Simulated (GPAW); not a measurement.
# TlBiS2 (R-3m): G0W0 with GPAW, start to end, part 2 of 2

Aim: the G0W0 gap of TlBiS2 (R-3m) on LDA, step by step.

GPAW 26.7.0; LDA and many-body steps on it, plane waves. Known limits of the many-body steps: not at the basis limit; model gap, bands may invert with spin-orbit coupling; no spin-orbit coupling.

So far. Step 3 (Bands along the symmetry lines): The gap is 0.192 eV, as in the run before at this level. Step 4 (Empty states on the mesh, 4×4×4 mesh, 182 bands): On this mesh the gap is 0.192 eV.

### 5. Screening and self-energy, 4×4×4 mesh, 80 bands, screening to 48 eV

G0W0 replaces the xc potential by the self-energy, built once from these orbitals. Only a window of levels is corrected, while the sums run over the empty bands that the input names.

This step: G0W0 on LDA, plane waves, PAW.

run.py reads:

```python
import json
import numpy as np
from gpaw.mpi import world
from gpaw.response.g0w0 import G0W0

gw = G0W0('full.gpw',
    filename='gw',
    kpts=[0],
    bands=(18, 22),
    ecut=48,
    nbands=80,
    integrate_gamma='WS',
    ppa=True)
gw.calculate()
res = {mode: {k: v for k, v in r.items() if k != 'sigma_eskwn'}
       for mode, r in gw.all_results.items()}

if world.rank == 0:
    with open('result.json', 'w') as f:
        json.dump(res, f, default=lambda x: x.tolist())
```

Run with:

```bash
> mpirun -n 4 gpaw python run.py
```

Numbers of over 12 decimals in the logs are rounded to 6 here.

Log:

```text
Using integrator: PointIntegrator
FrequencyGridDescriptor(from 0.000+0.000j to 0.000+27.211j eV, 2 points)
Nonperiodic BCs:  [False False False]
Using integrator: PointIntegrator
FrequencyGridDescriptor(from 0.000+0.000j to 0.000+27.211j eV, 2 points)
Nonperiodic BCs:  [False False False]
  ___  _ _ _
 |   || | | |
 | | || | | |
 |__ ||_____|
 |___|

BZ k-points: Symmetries present (total): 12

  [... matrices ...]
64 k-points: 4 x 4 x 4 Monkhorst-Pack grid + [1/8,1/8,1/8]
13 k-points in the irreducible part of the Brillouin zone
       k-points in crystal coordinates                weights
   0:     0.00000000    0.00000000    0.00000000          1/64
   1:     0.25000000    0.00000000   -0.25000000          6/64
   2:     0.25000000    0.00000000    0.00000000          6/64
   3:     0.25000000    0.25000000   -0.25000000          6/64
   4:     0.25000000    0.25000000    0.00000000          6/64
   5:     0.25000000    0.25000000    0.25000000          2/64
   6:     0.50000000    0.00000000    0.00000000          3/64
   7:     0.50000000    0.25000000   -0.25000000          6/64
   8:     0.50000000    0.25000000    0.00000000         12/64
   9:     0.50000000    0.25000000    0.25000000          6/64
          ...
  12:     0.50000000    0.50000000    0.50000000          1/64

Distributing spins, k-points and bands (1 x 1 x 4) over 4 processes
Number of blocks: 1

Quasi particle states:
k-points (IBZ indices): [0]
Band range: (18, 22)
  [... matrices ...]
Computational parameters:
Plane wave cut-off: 48 eV
Number of bands: 80
Coulomb cutoff: None
Broadening: 0.1 eV

fxc modes: GW
Kernel: RPA
Using Godby-Needs plasmon-pole approximation:
  Fitting energy: i*E0, E0 = 1.000 Hartree
Summing all q:

Calculating screened Coulomb potential
No Coulomb truncation
FrequencyGridDescriptor(from 0.000+0.000j to 0.000+27.211j eV, 2 points)
Removing empty qpoint cache files...

Calculating chi0 body with:
    Ground state adapter containing:
    Number of spins: 1
    Number of kpoints: 64
    Number of irreducible kpoints: 13
    Number of completely occupied states: 20
    Number of partially occupied states: 20
    Occupied states memory: 19.53125 M / cpu

    Linear response parametrization:
    q_c: [0.0, 0.0, 0.0]
    Number of frequency points: 2
    Planewave cutoff: 48.0
    Number of bands: 80
    Number of planewaves: 87
    Broadening (eta): 1e-06
    comm.size: 4
    kncomm.size: 4
    blockcomm.size: 1

    Memory estimate of potentially large arrays:
        chi0_wGG: 0.230988 M / cpu
Integrating chi0 body.

Symmetries of q_c:
    Direct symmetries (Uq -> q): 12
    Indirect symmetries (TUq -> q): 0
In total 12 allowed symmetries.

  [... matrices ...]
13 groups of equivalent kpoints. 79.6875% reduction.

Integral kind: response function
Integrating chi0 head and wings.

Symmetries of q_c:
    Direct symmetries (Uq -> q): 12
    Indirect symmetries (TUq -> q): 0
In total 12 allowed symmetries.

  [... matrices ...]
13 groups of equivalent kpoints. 79.6875% reduction.

Integral kind: response function wings

Calculating chi0 body with:
    Ground state adapter containing:
    Number of spins: 1
    Number of kpoints: 64
    Number of irreducible kpoints: 13
    Number of completely occupied states: 20
    Number of partially occupied states: 20
    Occupied states memory: 19.53125 M / cpu

    Linear response parametrization:
[... the further q-points ...]

Results:
f:      Occupation numbers
eps:     KS-eigenvalues [eV]
vxc:     KS vxc [eV]
exx:     Exact exchange [eV]
sigma:   Self-energies [eV]
dsigma:  Self-energy derivatives
Z:       Renormalization factors
qp:      QP-energies [eV]

k-point 0 (0): (0.000, 0.000, 0.000)                GW
band       f     eps     vxc     exx   sigma  dsigma       Z      qp
                                                                   GW
  18   1.000   3.784 -15.379 -17.785   2.688  -0.315   0.761   3.999
  19   1.000   5.429 -16.386 -16.870   1.264  -0.279   0.782   6.038
  20   0.000   5.621 -12.633  -9.247  -2.554  -0.245   0.803   6.290
  21   0.000   7.225 -13.691  -9.710  -2.835  -0.254   0.798   8.139
```

It took 2.5 min on 4 MPI ranks of AMD EPYC 7R43, shared host; peak memory 2.9 GiB; 10 min of CPU time.

This step gave:

- G0W0 gap on the points computed: 0.2514 eV
- least direct G0W0 gap on the computed points: 0.2514 eV
- Z at the valence top: 0.7819
- Z at the conduction bottom: 0.8034
- starting gap on the mesh: 0.1919 eV
- k of the valence top: 0, 0, 0
- k of the conduction bottom: 0, 0, 0

The gap on the mesh goes from 0.19 eV to 0.25 eV, a correction of +0.06 eV.

Limits: finite bands, cutoff and mesh; model gap, bands may invert with spin-orbit coupling; no spin-orbit coupling. v1 is the top filled band, c1 the lowest empty one. Levels before and after the correction, in eV, zero at the valence-band top of each column:

```
           conduction bottom  valence top
Kohn-Sham               0.19         0.00
     G0W0               0.25         0.00
```

```
           level  energy (eV)
Kohn-Sham   Γ v2       -1.645
Kohn-Sham   Γ v1        0.000
Kohn-Sham   Γ c1        0.192
Kohn-Sham   Γ c2        1.796
     G0W0   Γ v2       -2.040
     G0W0   Γ v1        0.000
     G0W0   Γ c1        0.251
     G0W0   Γ c2        2.101
```

### 6. Where the time went

Times are wall times on 4 MPI ranks of AMD EPYC 7R43, shared host, good to a factor of about two.

```
                          step     time  share  memory (GiB)
                  ground state     31 s   11 %           1.1
bands along the symmetry lines     43 s   15 %           1.2
      empty states on the mesh     55 s   20 %           2.7
     screening and self-energy  2.5 min   54 %           2.9
```

### 7. Outcome

```
LDA gap              : 0.19 eV, direct
G0W0 gap on the mesh : 0.25 eV
GW settings          : 4×4×4 mesh, 80 bands, screening to 48 eV, Godby-Needs plasmon pole
known limits         : not at the basis limit; model gap, bands may invert with spin-orbit coupling; no spin-orbit coupling
```

G0W0 moves the gap on the mesh from 0.19 eV to 0.25 eV (+0.06 eV), with Z of 0.78 and 0.80 at the edges. Only 1 of the mesh's irreducible points was corrected, so a valley elsewhere could overtake. The dearest step here is «screening and self-energy». Bands and cutoff are finite, so the gap is not at the basis limit. The miss can reach some tenths of an eV and take either sign; the mesh is an error of its own. These stock PAW sets were not made for GW. In the G0W0 run levels were corrected at 1 k point alone, so a gap called «on the mesh» is the least over those, and an edge elsewhere would be missed. Where an edge is built on 6p states of lead, bismuth or thallium, scalar-relativistic gaps usually stand too wide, by a few tenths to over one eV. With atoms this heavy and so narrow a gap, spin-orbit coupling can invert the bands. These scalar-relativistic gaps are then model values, not to be set against experiment, and a spin-orbit change taken from DFT can't simply be added.

[Paths, hosts, dates, memory and timing lines, banners, echoed tables and standing remarks are left out of the program output.]

[Logs are printed without paths, hosts, clocks, repeated set-up lines and the standing remarks that a program may print on its own settings, such as how far it seeks lower states.]

[Runs of the session that timed out or met a known fault of the program may be left out.]

[Hosts, paths, dates, database ids (printed as entryN), source tags and the programs' standing remarks are cut or masked in the printed files.]
